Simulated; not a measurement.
# LiMnO2: which magnetic order is lowest, part 2 of 2

Aim: find out whether LiMnO2 carries moments, and which collinear order costs least.

Plane-wave spin-polarised DFT; first run at PBEsol with U = 4 eV on Mn d; each input names its own settings.

So far, largest site moment (μB): step 2 (order 1, typed as ferro +) 3.68; step 3 (run 2 (antiferro q=(0,1/2,1/2) +−)) 3.59.

**4. Run 3 (antiferro q=(0,0,1/2) +−) (continued)**

Level of this step: PBEsol with U = 4 eV on Mn d; plane-wave spin-polarised DFT, collinear, PAW, self-consistent single point; PAW set soft_1.

Site moment by atom:

| atom | site moment (μB) |
| --- | --- |
| Li1 | 0.00 |
| Li2 | 0.00 |
| Mn3 | 3.58 |
| Mn4 | -3.58 |
| O5 | 0.07 |
| O6 | -0.07 |
| O7 | -0.07 |
| O8 | 0.07 |

The program warns that the typed orbital occupations were not kept in this run.

The run ends antiferromagnetic, with moments up to 3.58 μB, 5.00 meV an atom above the first run in free energy.

**5. Order 4, typed as antiferro q=(1/2,1/2,1/2) +−**

To compare like with like, the orbital state of the lowest run so far is carried over.

This order needs a doubled cell of 8 atoms.

This run holds the same structure in another cell (a 5.186 → 10.372 Å, b 5.186 → 9.921 Å, c 10.372 → 9.921 Å, α 33.9 → 17.5°, β 33.9 → 16.9°, γ 33.9 → 16.9°).

File input.yaml:

```yaml
crystal:
  lattice:
    - [3.0222345404, 1.7448879254, 9.7667694254]
    - [0.0, 1.7448879254, 9.7667694254]
    - [1.5111172702, -0.8724439627, 9.7667694254]
  atoms:
    - { symbol: Li, position: [0.75, 0.5, 0.5] }
    - { symbol: Li, position: [0.25, 0.5, 0.5] }
    - { symbol: Mn, position: [0.0, 0.0, 0.0], spin: 4.5 }
    - { symbol: Mn, position: [0.5, 0.0, 0.0], spin: -4.5 }
    - { symbol: O, position: [0.87121, 0.25758, 0.25758] }
    - { symbol: O, position: [0.37121, 0.25758, 0.25758] }
    - { symbol: O, position: [0.62879, 0.74242, 0.74242] }
    - { symbol: O, position: [0.12879, 0.74242, 0.74242] }
magnetization:
  spin_polarized: true
kpoints:
  mp_grid: { grid: [5, 10, 10] }
hamiltonian:
  xc: pbesol
  hubbard:
    occupation_matrices:
      a1_more:
        matrix:
          - [0.9974, 0.0, 0.0, 0.0, 0.0]
          - [0.0, 0.8796, 0.0, 0.0, 0.086]
          - [0.0, 0.0, 0.8796, 0.086, 0.0]
          - [0.0, 0.0, 0.086, 0.9325, 0.0]
          - [0.0, 0.086, 0.0, 0.0, 0.9325]
      a1_less:
        matrix:
          - [0.0531, 0.0, 0.0, 0.0, 0.0]
          - [0.0, 0.1252, 0.0, 0.0, -0.0574]
          - [0.0, 0.0, 0.1252, -0.0574, 0.0]
          - [0.0, 0.0, -0.0574, 0.1023, 0.0]
          - [0.0, -0.0574, 0.0, 0.0, 0.1023]
    sites:
      - { site: 2, l: d, u_eff: 4.0, starting_ns: [{ spin: up, occupation_matrix: a1_more }, { spin: down, occupation_matrix: a1_less }] }
      - { site: 3, l: d, u_eff: 4.0, starting_ns: [{ spin: up, occupation_matrix: a1_less }, { spin: down, occupation_matrix: a1_more }] }
    projectors: ortho-atomic
  pseudopotentials: { kind: paw, paw: { folder: soft_1 }, xc_functional: pbe }
scf:
  occupations: { method: fermi_dirac, width: 0.05 }
  lower_state_search: "off"
checkpoint:
  write: ground.run
  compress: false
  write_wavefunctions: false
  write_every: 100000
```

The run is started by

```
$ dft run input.yaml --threads 4 --pin off --max-ram 8192MiB --backend cpu --events-out ev --progress --plain --runs-dir out
```

Numbers of over 12 decimals in the logs are rounded to 6 here.

What it wrote:

```text
[...]
Crystal: 8 atoms, lattice volume = 77.257 Å³
Basis set: ecut = 420 eV, 1467 PW (Γ), FFT grids on a1−a3, a2−a3, a3
Bands: 43, of which v1, the nominal top of the filled ones, is band 30 counted from 1 (29 counted from 0)
Symmetry: 12 space group operations
[...]
k-points: 58 of 500
[...]
Starting moments: Σ|m| = 9 μB on 2 of 8 sites
[...]
Free energy (F): -10387.186212 eV
[...]
Internal energy: -10387.140908 eV  (E = F + TS)
E sigma→0 (E₀):  -10387.163560 eV
Entropy (-TS):   -0.045304 eV (-5.663 meV/atom)
Fermi energy:    8.815121 eV
[...]
--- Specified on-site occupations, and those of the state reported ---
  electrons in the specified blocks: 10.2594 specified, 10.2562 found
[...]
Occupation matrices written to <dir>
[key lines of the parts left out:]
SCF converged after 14 iterations
Magnetization: 0.0000 μB (30.0000 up, 30.0000 down)
```

The job ended after 2.9 s (4 threads of Intel Xeon Platinum 8375C at 2.90GHz (Ice Lake), shared host; peak memory 0.65 GiB).

The run ends antiferromagnetic, with moments up to 3.67 μB, 8.48 meV an atom above the first run in free energy.

**6. Ranking**

Lowest of the starts tried; no proof of the ground state. Ranking, by row:

| typed order | final state | order kept | energy over the lowest (meV an atom) | energy (meV a magnetic atom) | largest moment (μB) | net moment (μB a cell) | atoms |
| --- | --- | --- | --- | --- | --- | --- | --- |
| ferro + | ferromagnetic | yes | 0 | 0 | 3.677 | 4 | 4 |
| antiferro q=(0,1/2,1/2) +- | antiferromagnetic | yes | 4.14 | 16.56 | 3.59 | 0 | 8 |
| antiferro q=(0,0,1/2) +- | antiferromagnetic | yes | 5.001 | 20.01 | 3.585 | 0 | 8 |
| antiferro q=(1/2,1/2,1/2) +- | antiferromagnetic | yes | 8.478 | 33.91 | 3.669 | 0 | 8 |

**7. Against a Heisenberg model**

Couplings from a run on the lowest state (constrained moments), the nearest shells, then any above a tenth of the largest J:

| pair | distance (Å) | mean J (meV) | range within the shell (meV) |
| --- | --- | --- | --- |
| Mn–Mn | 3.02 | 2.95 | 0 |
| Mn–Mn | 5.19 | 0.166 | 0 |
| Mn–Mn | 5.23 | 0.498 | 0 |
| Mn–Mn | 6.00 | 0.967 | 0 |
| Mn–Mn | 6.04 | 3.49 | 0 |
| Mn–Mn | 6.72 | 0.388 | 0 |
| Mn–Mn | 7.96 | 0.0354 | 0 |
| Mn–Mn | 8.00 | 0.00103 | 0 |

With E = −Σ J e·e over ordered pairs, summed pair by pair out to 11.62 Å, the orders cost (meV a magnetic atom):

| typed order | self-consistent | from the couplings |
| --- | --- | --- |
| ferro + | 0.0 | 0.0 |
| antiferro q=(0,1/2,1/2) +- | 16.6 | 35.7 |
| antiferro q=(0,0,1/2) +- | 20.0 | 45.8 |
| antiferro q=(1/2,1/2,1/2) +- | 33.9 | 26.2 |

**8. Results**

```json
{
  "lowest state found": "ferromagnetic (typed ferro +)",
  "largest site moment in that state": "3.68 μB",
  "net moment a cell in that state": "4 μB",
  "next state": "antiferromagnetic, 16.6 meV a magnetic atom higher"
}
```

What this shows: Of the runs that finished, the ferromagnetic state from the start «ferro +» lies lowest, with moments up to 3.68 μB, 17 meV a magnetic atom below the next, an antiferromagnetic state. The moments on Mn change by no more than 3 % between the orders, so they keep their size. Some runs did not keep the orbital occupations they were started from; how far that moves their energies was not tested. The couplings rank the orders otherwise than the self-consistent runs; why was not tested.

Caveats: Only free energies at a smearing of 0.05 eV are compared; with states at the Fermi level the differences shift at zero width. Only 4 distinct collinear end states were compared; further patterns, canted and longer-period orders are not in the ranking. The cell is a computed entry of a database, at its computed volume; whether it is the phase that this substance takes at low temperature was not checked, so the results belong to this structure alone. This state has no gap, for one spin at least. Whether the real crystal is a metal was not checked: correlation or a distortion that this level or cell lacks can open a gap in such compounds, and a U can create order in a metal.

[Logs and program files are shortened in this print: banners, set-up blocks, solver, clock and traceback lines can be left out without a mark of their own.]

[Logs are printed without paths, hosts, clocks, repeated set-up lines and the standing remarks that a program may print on its own settings, such as how far it seeks lower states.]

[Hosts, paths, dates, database ids (printed as entryN), source tags and the programs' standing remarks are cut or masked in the printed files.]

[Where a cell is said to come from a database of computed structures, the database is the Materials Project.]
